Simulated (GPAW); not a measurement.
**Core-hole calculation of the Se K edge in Se on a S site in NaTiS2**

Aim: near-edge spectra at the defect, next to it and farther off in Se on a S site in NaTiS2.

Main program and level: GPAW 26.7.0; X-ray absorption from dipole matrix elements to empty bands, plane-wave PAW PBE.

Report form: the programs' logs are mostly left out.

### Step 1. The structure

The cell holds 16 atoms: 4 Ti, 1 Se, 7 S and 4 Na. Its edges and angles: a = 6.938 Å, b = 6.938 Å, c = 7.944 Å, α = 115.9°, β = 64.1°, γ = 120.0°. It derives from NaTiS2. Se on a S site, neutral, in a 16-site supercell of NaTiS2.

Structure file:

```cif
data_structure
_symmetry_space_group_name_H-M 'P 1'
_symmetry_Int_Tables_number 1
_cell_length_a 6.9380
_cell_length_b 6.9380
_cell_length_c 7.9439
_cell_angle_alpha 115.893
_cell_angle_beta 64.107
_cell_angle_gamma 120.000
_cell_volume 285.97
loop_
_atom_site_label
_atom_site_type_symbol
_atom_site_fract_x
_atom_site_fract_y
_atom_site_fract_z
_atom_site_occupancy
Ti1 Ti 0.00000 0.00000 0.00000 1
Ti2 Ti 0.00000 0.50000 0.00000 1
Ti3 Ti 0.50000 0.50000 0.00000 1
Ti4 Ti 0.50000 0.00000 0.00000 1
Se5 Se 0.27400 0.72600 0.17800 1
S6 S 0.27400 0.22600 0.17800 1
S7 S 0.77400 0.22600 0.17800 1
S8 S 0.77400 0.72600 0.17800 1
S9 S 0.72600 0.27400 0.82200 1
S10 S 0.72600 0.77400 0.82200 1
S11 S 0.22600 0.77400 0.82200 1
S12 S 0.22600 0.27400 0.82200 1
Na13 Na 0.50000 0.50000 0.50000 1
Na14 Na 0.50000 0.00000 0.50000 1
Na15 Na 0.00000 0.00000 0.50000 1
Na16 Na 0.00000 0.50000 0.50000 1
```

### Step 2. Relaxation

Bond lengths around the absorber set the edge shape, so the atoms are relaxed before any spectrum.

The input, relax.py:

```python
import numpy as np
from ase import Atoms
from ase.parallel import parprint, paropen
from gpaw import GPAW, PW, FermiDirac, Mixer, MixerDif, setup_paths
from ase.optimize import BFGS

atoms = Atoms('Ti4SeS7Na4',
    cell=[[-3.469, 6.00848425, 0],
     [-3.469, -6.00848425, 0],
     [0, 4.00565617, 6.86]],
    scaled_positions=[[0, 0, 0],
     [0, 0.5, 0],
     [0.5, 0.5, 0],
     [0.5, 0, 0],
     [0.274, 0.726, 0.178],
     [0.274, 0.226, 0.178],
     [0.774, 0.226, 0.178],
     [0.774, 0.726, 0.178],
     [0.726, 0.274, 0.822],
     [0.726, 0.774, 0.822],
     [0.226, 0.774, 0.822],
     [0.226, 0.274, 0.822],
     [0.5, 0.5, 0.5],
     [0.5, 0, 0.5],
     [0, 0, 0.5],
     [0, 0.5, 0.5]],
    pbc=True)
atoms.calc = GPAW(legacy_gpaw=True, mode=PW(400, force_complex_dtype=True), xc='PBE', setups={},
    kpts={'size': (3, 3, 3), 'gamma': True}, occupations=FermiDirac(0.08),
    charge=0, mixer=Mixer(0.1, 5, 50), maxiter=150,
    convergence={'density': 0.0001, 'eigenstates': 1e-6}, txt='relax.txt')
steps = []
opt = BFGS(atoms, logfile='-')
opt.attach(lambda: steps.append([atoms.get_potential_energy(), float(np.linalg.norm(atoms.get_forces(), axis=1).max())]))
done = opt.run(fmax=0.06, steps=35)
out = dict(done=bool(done), steps=steps, frac=atoms.get_scaled_positions().tolist())
import json
with paropen('out.json', 'w') as f:
    json.dump(out, f)
```

Started as:

```bash
$ OMP_NUM_THREADS=1 mpirun -n 4 gpaw python relax.py
```

The job ended after 3.5 min (4 MPI ranks of Intel Xeon Platinum 8375C at 2.90GHz (Ice Lake), shared host; peak memory 0.29 GiB; 14 min of CPU time).

In 10 steps the energy fell by 3509 meV (energies extrapolated to zero smearing) and the largest force to 0.058 eV/Å. Atom 5 (Se; the text counts from 1, the script from 0) is among those that moved most, by 0.30 Å.

### Step 3. Ground state of the crystal

A plain self-consistent run shows whether there is a gap, which decides the set-up of the core-hole run.

The input, scf.py:

```python
import numpy as np
from ase import Atoms
from ase.parallel import parprint, paropen
from gpaw import GPAW, PW, FermiDirac, Mixer, MixerDif, setup_paths
from gpaw.test import gen
setup_paths.insert(0, '.')
gen('Se', name='nch1s', xcname='PBE', corehole=(1, 0, 0), write_xml=True)
from gpaw.mpi import world
world.barrier()

atoms = Atoms('Ti4SeS7Na4',
    cell=[[-3.469, 6.00848425, 0],
     [-3.469, -6.00848425, 0],
     [0, 4.00565617, 6.86]],
    scaled_positions=[[0.0007609, 0.9992391, 0.9977185],
     [0.9919841, 0.4940871, 0.9961883],
     [0.5059132, 0.4940868, 0.9961889],
     [0.5059129, 0.0080159, 0.9961883],
     [0.2596208, 0.7403792, 0.2211383],
     [0.262847, 0.2367733, 0.210698],
     [0.7632277, 0.2367723, 0.2106981],
     [0.7632267, 0.737153, 0.210698],
     [0.7399134, 0.2600866, 0.7802599],
     [0.7365218, 0.7622955, 0.7880711],
     [0.2377044, 0.7622956, 0.7880712],
     [0.2377045, 0.2634782, 0.7880711],
     [0.5000504, 0.4999496, 0.4998492],
     [0.5029515, 0.0040053, 0.5050595],
     [0.9959942, 0.0040058, 0.5050597],
     [0.9959947, 0.4970485, 0.5050595]],
    pbc=True)
atoms.calc = calc = GPAW(legacy_gpaw=True, mode=PW(400, force_complex_dtype=True), xc='PBE', setups={4: 'nch1s'},
    kpts={'size': (4, 4, 4), 'gamma': True}, occupations=FermiDirac(0.05),
    charge=0, mixer=Mixer(0.1, 5, 50), maxiter=150,
    convergence={'density': 0.0001, 'eigenstates': 1e-6}, txt='scf.txt')
energy = atoms.get_potential_energy() + calc.get_reference_energy()
ef = calc.get_fermi_level()
out = dict(energy=energy, fermi=ef, forces=atoms.get_forces().tolist())
parprint(f'all-electron energy {energy:.4f} eV, Fermi level {ef:.4f} eV')
ev = np.array([[calc.get_eigenvalues(k, s) for k in range(len(calc.get_ibz_k_points()))] for s in range(calc.get_number_of_spins())])
out['homo'], out['lumo'], out['counts'] = ev[ev < ef].max(), ev[ev > ef].min(), sorted(set((ev < ef).sum((0, 2)).tolist()))
out['filled'] = (ev[:, 0] < ef).sum(1).tolist()
import json
with paropen('out.json', 'w') as f:
    json.dump(out, f)
```

Started as:

```bash
$ OMP_NUM_THREADS=1 mpirun -n 4 gpaw python scf.py
```

Run time: 71 s. Hardware: 4 MPI ranks; peak memory 0.37 GiB.

The mesh shows no gap, so the system is treated as a metal and the core electron is put at the Fermi level (neutral cell).

### Step 4. Reference energy of the cell

The photon energy needs a difference of total energies, so the cell and mesh of the coming hole run are first run without a hole.

scf.py, as its differences from that of step 3:

```diff
@@ -32,3 +32,3 @@
 atoms.calc = calc = GPAW(legacy_gpaw=True, mode=PW(400, force_complex_dtype=True), xc='PBE', setups={4: 'nch1s'},
-    kpts={'size': (4, 4, 4), 'gamma': True}, occupations=FermiDirac(0.05),
+    kpts={'size': (3, 3, 3), 'gamma': True}, occupations=FermiDirac(0.1),
     charge=0, mixer=Mixer(0.1, 5, 50), maxiter=150,
```

The job ended after 39 s (4 MPI ranks; peak memory 0.28 GiB).

Reference energy: -252762.321 eV with the cores included.

### Step 5. Spectrum with XCH, Se atom 5

The holes are 6.9 Å apart. In GPAW the data set carries the hole's charge, so charge=0 means a charged cell and charge=-1 a neutral one. The excited electron is kept in the cell, where it fills the lowest empty states and screens the hole. After the field has converged, empty bands are computed with the density fixed and the dipole matrix elements are summed.

The absorber has 3 Ti at 2.57 Å and 3 Na at 2.81 Å (distorted octahedral; the defect atom itself).

The input, xas.py:

```python
import numpy as np
from ase import Atoms
from ase.parallel import parprint, paropen
from gpaw import GPAW, PW, FermiDirac, Mixer, MixerDif, setup_paths
from gpaw.test import gen
setup_paths.insert(0, '.')
gen('Se', name='fch1s', xcname='PBE', corehole=(1, 0, 1), write_xml=True)
from gpaw.mpi import world
world.barrier()

atoms = Atoms('Ti4SeS7Na4',
    cell=[[-3.469, 6.00848425, 0],
     [-3.469, -6.00848425, 0],
     [0, 4.00565617, 6.86]],
    scaled_positions=[[0.0007609, 0.9992391, 0.9977185],
     [0.9919841, 0.4940871, 0.9961883],
     [0.5059132, 0.4940868, 0.9961889],
     [0.5059129, 0.0080159, 0.9961883],
     [0.2596208, 0.7403792, 0.2211383],
     [0.262847, 0.2367733, 0.210698],
     [0.7632277, 0.2367723, 0.2106981],
     [0.7632267, 0.737153, 0.210698],
     [0.7399134, 0.2600866, 0.7802599],
     [0.7365218, 0.7622955, 0.7880711],
     [0.2377044, 0.7622956, 0.7880712],
     [0.2377045, 0.2634782, 0.7880711],
     [0.5000504, 0.4999496, 0.4998492],
     [0.5029515, 0.0040053, 0.5050595],
     [0.9959942, 0.0040058, 0.5050597],
     [0.9959947, 0.4970485, 0.5050595]],
    pbc=True)
atoms.calc = calc = GPAW(legacy_gpaw=True, mode=PW(400, force_complex_dtype=True), xc='PBE', setups={4: 'fch1s'},
    kpts={'size': (3, 3, 3), 'gamma': True}, occupations=FermiDirac(0.1),
    charge=-1, mixer=Mixer(0.1, 5, 50), maxiter=150,
    convergence={'density': 0.0001, 'eigenstates': 1e-6}, txt='scf.txt')
energy = atoms.get_potential_energy() + calc.get_reference_energy()
ef = calc.get_fermi_level()
out = dict(energy=energy, fermi=ef, forces=atoms.get_forces().tolist())
parprint(f'all-electron energy {energy:.4f} eV, Fermi level {ef:.4f} eV')
ev = np.array([[calc.get_eigenvalues(k, s) for k in range(len(calc.get_ibz_k_points()))] for s in range(calc.get_number_of_spins())])
out['homo'], out['lumo'], out['counts'] = ev[ev < ef].max(), ev[ev > ef].min(), sorted(set((ev < ef).sum((0, 2)).tolist()))
out['filled'] = (ev[:, 0] < ef).sum(1).tolist()

from ase.units import Ha
from gpaw.xas import dipole_matrix_elements
nb = int(calc.get_number_of_electrons() / 2) + 155
top, nb = nb, nb + 8 + nb // 12
nscf = calc.fixed_density(kpts={'size': (4, 4, 4), 'gamma': True}, nbands=nb,
    convergence={'bands': top, 'eigenstates': 5e-3}, maxiter=60, txt='nscf.txt')
cell = atoms.cell.array
ops = [cell.T @ U.T @ np.linalg.inv(cell.T) for U in nscf.wfs.kd.symmetry.op_scc]
E = np.arange(-6, 28, 0.1)
fwhm = np.interp(E, [4, 25], [2.33, 3.5])
Y, X, zero, highest = 0, 0, 1e9, 1e9
for spin in range(nscf.get_number_of_spins()):
    wfs = nscf.wfs
    mine = wfs.bd.get_slice()  # this rank's bands
    A = dipole_matrix_elements(wfs.setups[4])
    eps = np.zeros((wfs.kd.nibzkpts, nb))
    d = np.zeros((3, A.shape[1], wfs.kd.nibzkpts, nb), complex)
    for kpt in wfs.kpt_u:
        if kpt.s == spin and 4 in kpt.P_ani:
            eps[kpt.k, mine] = kpt.eps_n * Ha
            d[:, :, kpt.k, mine] = (kpt.weight * wfs.nspins / 2) ** 0.5 * np.inner(A, kpt.P_ani[4])
    world.sum(eps)
    world.sum(d)
    T = np.einsum('amkn,bmkn->abkn', d, d.conj()).real
    T = sum(np.einsum('ai,ijkn,bj->abkn', R, T, R) for R in ops) / len(ops)
    empty = eps > ef
    zero, highest = min(zero, eps[empty].min()), min(highest, eps[:, top - 1].min())
    lines = [(eps, T, empty)] if spin == 0 else lines + [(eps, T, empty)]
for eps, T, empty in lines:
    f = np.einsum('aakn->akn', T).reshape(3, -1)
    x = eps.ravel() - zero
    w = np.interp(x, E, fwhm) / 2.35482
    g = np.exp(-0.5 * ((E[:, None] - x) / w) ** 2) / (w * (2 * np.pi) ** 0.5)
    Y = Y + (f * empty.ravel()) @ g.T
    X = X + (f * ~empty.ravel()) @ g.T
out.update(E=E.round(2).tolist(), xas=Y.tolist(), xes=X.tolist(), zero=zero, valid=highest - zero, nk=len(eps), nb=nb)
for i in range(0, len(E), 10):
    parprint(f'{E[i]:7.2f}', *(f'{v:10.3e}' for v in Y[:, i]))
import json
with paropen('out.json', 'w') as f:
    json.dump(out, f)
```

Started as:

```bash
$ OMP_NUM_THREADS=1 mpirun -n 4 gpaw python xas.py
```

Run time: 2.6 min. Hardware: 4 MPI ranks; peak memory 0.55 GiB.

The Se K spectrum, Se atom 5, excited-electron core hole (neutral cell) (energy from the lowest empty level; intensity scaled to a mean of 1 over the first 20 eV):

| E (eV) | isotropic | ε ∥ x | ε ∥ z |
| --- | --- | --- | --- |
| -2.0 | 0.01 | 0.02 | 0.01 |
| -1.5 | 0.04 | 0.05 | 0.02 |
| -1.0 | 0.10 | 0.12 | 0.06 |
| -0.5 | 0.21 | 0.25 | 0.12 |
| 0.0 | 0.34 | 0.41 | 0.22 |
| 0.5 | 0.50 | 0.58 | 0.33 |
| 1.0 | 0.64 | 0.74 | 0.44 |
| 1.5 | 0.74 | 0.83 | 0.54 |
| 2.0 | 0.78 | 0.83 | 0.66 |
| 2.5 | 0.76 | 0.73 | 0.82 |
| 3.0 | 0.74 | 0.60 | 1.02 |
| 3.5 | 0.74 | 0.50 | 1.24 |
| 4.0 | 0.78 | 0.47 | 1.40 |
| 4.5 | 0.82 | 0.52 | 1.41 |
| 5.0 | 0.85 | 0.61 | 1.32 |
| 5.5 | 0.90 | 0.75 | 1.20 |
| 6.0 | 0.98 | 0.91 | 1.13 |
| 6.5 | 1.10 | 1.09 | 1.13 |
| 7.0 | 1.23 | 1.26 | 1.18 |
| 7.5 | 1.34 | 1.40 | 1.21 |
| 8.0 | 1.40 | 1.49 | 1.22 |
| 8.5 | 1.39 | 1.51 | 1.17 |
| 9.0 | 1.34 | 1.48 | 1.07 |
| 9.5 | 1.27 | 1.42 | 0.97 |
| 10.0 | 1.22 | 1.37 | 0.91 |
| 10.5 | 1.19 | 1.32 | 0.93 |
| 11.0 | 1.19 | 1.28 | 1.02 |
| 11.5 | 1.21 | 1.23 | 1.16 |
| 12.0 | 1.21 | 1.16 | 1.30 |
| 12.5 | 1.18 | 1.08 | 1.40 |
| 13.0 | 1.14 | 0.99 | 1.44 |
| 13.5 | 1.09 | 0.93 | 1.42 |
| 14.0 | 1.05 | 0.90 | 1.35 |
| 14.5 | 1.02 | 0.90 | 1.24 |
| 15.0 | 1.00 | 0.94 | 1.11 |
| 15.5 | 0.98 | 0.97 | 0.99 |
| 16.0 | 0.96 | 0.99 | 0.90 |
| 16.5 | 0.94 | 0.98 | 0.85 |
| 17.0 | 0.91 | 0.96 | 0.82 |
| 17.5 | 0.89 | 0.92 | 0.82 |
| 18.0 | 0.88 | 0.91 | 0.83 |
| 18.5 | 0.90 | 0.92 | 0.85 |
| 19.0 | 0.94 | 0.96 | 0.89 |
| 19.5 | 0.99 | 1.02 | 0.93 |
| 20.0 | 1.04 | 1.06 | 0.98 |
| 20.5 | 1.07 | 1.09 | 1.02 |
| 21.0 | 1.08 | 1.10 | 1.05 |
| 21.5 | 1.07 | 1.08 | 1.06 |
| 22.0 | 1.04 | 1.03 | 1.04 |
| 22.5 | 0.99 | 0.98 | 1.00 |
| 23.0 | 0.93 | 0.92 | 0.94 |
| 23.5 | 0.88 | 0.88 | 0.89 |
| 24.0 | 0.84 | 0.84 | 0.83 |
| 24.5 | 0.81 | 0.81 | 0.79 |
| 25.0 | 0.78 | 0.79 | 0.77 |
| 25.5 | 0.76 | 0.77 | 0.75 |
| 26.0 | 0.74 | 0.74 | 0.74 |

Main maxima below 25 eV (height): 2.0 eV (0.78), 8.2 eV (1.40) and 21.0 eV (1.08). A K edge sees empty p states; the first features are Se p mixed into the empty d states of the Ti neighbours, and the broad ones above probably into the cations' higher empty bands.

The energy difference (zero at 12693 eV) isn't read as a photon energy: for so heavy an absorber the terms left out (the hole's spin, the functional's error) amount to tens of eV or more.

### Step 6. Cell without a hole, the energy reference

The absorbing element, whose data set is made anew, changes for the next run, so it gets a reference energy of its own.

scf.py, as its differences from that of step 4:

```diff
@@ -6,3 +6,3 @@
 setup_paths.insert(0, '.')
-gen('Se', name='nch1s', xcname='PBE', corehole=(1, 0, 0), write_xml=True)
+gen('Ti', name='nch1s', xcname='PBE', corehole=(1, 0, 0), write_xml=True)
 from gpaw.mpi import world
@@ -31,3 +31,3 @@
     pbc=True)
-atoms.calc = calc = GPAW(legacy_gpaw=True, mode=PW(400, force_complex_dtype=True), xc='PBE', setups={4: 'nch1s'},
+atoms.calc = calc = GPAW(legacy_gpaw=True, mode=PW(400, force_complex_dtype=True), xc='PBE', setups={2: 'nch1s'},
     kpts={'size': (3, 3, 3), 'gamma': True}, occupations=FermiDirac(0.1),
```

Started as:

```bash
$ OMP_NUM_THREADS=1 mpirun -n 4 gpaw python scf.py
```

The job ended after 45 s (4 MPI ranks; peak memory 0.29 GiB; 3 min of CPU time).

Reference energy: -252762.321 eV with the cores included.

### Step 7. Spectrum with XCH, Ti atom 3

The holes are 6.9 Å apart. The excited electron is kept in the cell, where it fills the lowest empty states and screens the hole. After the field has converged, empty bands are computed with the density fixed and the dipole matrix elements are summed.

The absorber has 1 S at 2.45 Å, 2 S at 2.46 Å, 2 S at 2.48 Å and 1 Se at 2.57 Å (distorted octahedral; 2.6 Å from the defect atom).

xas.py, as its differences from that of step 5:

```diff
@@ -6,3 +6,3 @@
 setup_paths.insert(0, '.')
-gen('Se', name='fch1s', xcname='PBE', corehole=(1, 0, 1), write_xml=True)
+gen('Ti', name='fch1s', xcname='PBE', corehole=(1, 0, 1), write_xml=True)
 from gpaw.mpi import world
@@ -31,3 +31,3 @@
     pbc=True)
-atoms.calc = calc = GPAW(legacy_gpaw=True, mode=PW(400, force_complex_dtype=True), xc='PBE', setups={4: 'fch1s'},
+atoms.calc = calc = GPAW(legacy_gpaw=True, mode=PW(400, force_complex_dtype=True), xc='PBE', setups={2: 'fch1s'},
     kpts={'size': (3, 3, 3), 'gamma': True}, occupations=FermiDirac(0.1),
@@ -52,3 +52,3 @@
 E = np.arange(-6, 28, 0.1)
-fwhm = np.interp(E, [4, 25], [2.33, 3.5])
+fwhm = np.interp(E, [4, 25], [0.94, 3.5])
 Y, X, zero, highest = 0, 0, 1e9, 1e9
@@ -57,3 +57,3 @@
     mine = wfs.bd.get_slice()  # this rank's bands
-    A = dipole_matrix_elements(wfs.setups[4])
+    A = dipole_matrix_elements(wfs.setups[2])
     eps = np.zeros((wfs.kd.nibzkpts, nb))
@@ -61,5 +61,5 @@
     for kpt in wfs.kpt_u:
-        if kpt.s == spin and 4 in kpt.P_ani:
+        if kpt.s == spin and 2 in kpt.P_ani:
             eps[kpt.k, mine] = kpt.eps_n * Ha
-            d[:, :, kpt.k, mine] = (kpt.weight * wfs.nspins / 2) ** 0.5 * np.inner(A, kpt.P_ani[4])
+            d[:, :, kpt.k, mine] = (kpt.weight * wfs.nspins / 2) ** 0.5 * np.inner(A, kpt.P_ani[2])
     world.sum(eps)
```

Started as:

```bash
$ OMP_NUM_THREADS=1 mpirun -n 4 gpaw python xas.py
```

It took 2.6 min on 4 MPI ranks; peak memory 0.57 GiB; 11 min of CPU time.

The Ti K spectrum, Ti atom 3, excited-electron core hole (neutral cell) (energy from the lowest empty level; intensity scaled to a mean of 1 over the first 20 eV):

| E (eV) | isotropic | ε ∥ x | ε ∥ y | ε ∥ z |
| --- | --- | --- | --- | --- |
| -2.0 | 0.00 | 0.00 | 0.00 | 0.00 |
| -1.5 | 0.00 | 0.00 | 0.00 | 0.00 |
| -1.0 | 0.00 | 0.00 | 0.00 | 0.00 |
| -0.5 | 0.00 | 0.00 | 0.00 | 0.00 |
| 0.0 | 0.02 | 0.02 | 0.02 | 0.01 |
| 0.5 | 0.06 | 0.09 | 0.08 | 0.02 |
| 1.0 | 0.10 | 0.13 | 0.11 | 0.04 |
| 1.5 | 0.10 | 0.10 | 0.10 | 0.09 |
| 2.0 | 0.08 | 0.07 | 0.07 | 0.09 |
| 2.5 | 0.06 | 0.06 | 0.07 | 0.04 |
| 3.0 | 0.05 | 0.06 | 0.07 | 0.02 |
| 3.5 | 0.13 | 0.18 | 0.19 | 0.02 |
| 4.0 | 0.38 | 0.53 | 0.55 | 0.07 |
| 4.5 | 0.66 | 0.83 | 0.90 | 0.23 |
| 5.0 | 0.67 | 0.68 | 0.80 | 0.51 |
| 5.5 | 0.68 | 0.49 | 0.57 | 0.97 |
| 6.0 | 0.95 | 0.69 | 0.68 | 1.49 |
| 6.5 | 1.30 | 1.05 | 1.03 | 1.80 |
| 7.0 | 1.63 | 1.55 | 1.54 | 1.79 |
| 7.5 | 1.89 | 2.09 | 2.05 | 1.53 |
| 8.0 | 2.02 | 2.39 | 2.32 | 1.37 |
| 8.5 | 2.03 | 2.40 | 2.33 | 1.37 |
| 9.0 | 1.84 | 2.11 | 2.08 | 1.34 |
| 9.5 | 1.49 | 1.55 | 1.60 | 1.30 |
| 10.0 | 1.17 | 1.05 | 1.13 | 1.31 |
| 10.5 | 0.97 | 0.77 | 0.82 | 1.30 |
| 11.0 | 0.86 | 0.64 | 0.68 | 1.27 |
| 11.5 | 0.82 | 0.62 | 0.63 | 1.22 |
| 12.0 | 0.82 | 0.66 | 0.66 | 1.15 |
| 12.5 | 0.85 | 0.76 | 0.74 | 1.06 |
| 13.0 | 0.89 | 0.86 | 0.83 | 0.98 |
| 13.5 | 0.91 | 0.91 | 0.89 | 0.92 |
| 14.0 | 0.94 | 0.95 | 0.94 | 0.92 |
| 14.5 | 0.98 | 1.00 | 1.00 | 0.95 |
| 15.0 | 1.06 | 1.08 | 1.10 | 1.00 |
| 15.5 | 1.16 | 1.18 | 1.23 | 1.06 |
| 16.0 | 1.27 | 1.29 | 1.38 | 1.15 |
| 16.5 | 1.38 | 1.38 | 1.52 | 1.24 |
| 17.0 | 1.47 | 1.45 | 1.62 | 1.33 |
| 17.5 | 1.52 | 1.49 | 1.66 | 1.42 |
| 18.0 | 1.54 | 1.50 | 1.65 | 1.49 |
| 18.5 | 1.54 | 1.48 | 1.59 | 1.54 |
| 19.0 | 1.51 | 1.45 | 1.51 | 1.56 |
| 19.5 | 1.47 | 1.40 | 1.43 | 1.56 |
| 20.0 | 1.41 | 1.35 | 1.36 | 1.52 |
| 20.5 | 1.33 | 1.29 | 1.28 | 1.43 |
| 21.0 | 1.23 | 1.21 | 1.18 | 1.32 |
| 21.5 | 1.12 | 1.10 | 1.07 | 1.19 |
| 22.0 | 1.01 | 1.00 | 0.95 | 1.08 |
| 22.5 | 0.92 | 0.91 | 0.86 | 0.98 |
| 23.0 | 0.86 | 0.87 | 0.80 | 0.91 |
| 23.5 | 0.84 | 0.87 | 0.78 | 0.87 |
| 24.0 | 0.85 | 0.90 | 0.80 | 0.84 |
| 24.5 | 0.88 | 0.96 | 0.84 | 0.84 |
| 25.0 | 0.94 | 1.04 | 0.91 | 0.86 |
| 25.5 | 1.00 | 1.13 | 0.98 | 0.90 |
| 26.0 | 1.08 | 1.22 | 1.07 | 0.95 |
| 26.5 | 1.15 | 1.31 | 1.15 | 1.00 |

Main maxima below 26 eV (height): 1.3 eV (0.10), 4.7 eV (0.69), 8.3 eV (2.05) and 18.1 eV (1.54). A K edge sees empty p states. The first eV above the zero hold little dipole weight, as the lowest empty bands are of d character; the main edge, of 4p character, rises through 0.6 near 4 eV above the zero.

The total-energy difference is 4984.03 eV. One term is added: -22.82 eV, since the hole is spin-paired here and a spin-polarised one costs that much less in the free atom (computed apart). The photon energy is then 4961.21 eV. The tabulated edge of the element is 4966 eV. The functional leaves an error of a few eV in such absolute values.

(Part 1 of 2 ends here.)

[Logs are printed without paths, hosts, clocks, repeated set-up lines and the standing remarks that a program may print on its own settings, such as how far it seeks lower states.]

[Hosts, paths, dates, database ids (printed as entryN), source tags and the programs' standing remarks are cut or masked in the printed files.]

[Lists of maxima count a maximum above −3 eV only where it reaches 4 % of the highest in the window and stands out from its surroundings by 2 % of it (1.5 % where it reaches 55 %); shoulders and weaker maxima are passed over, and of the rest the first, up to two pre-edge ones and the few strongest are named.]
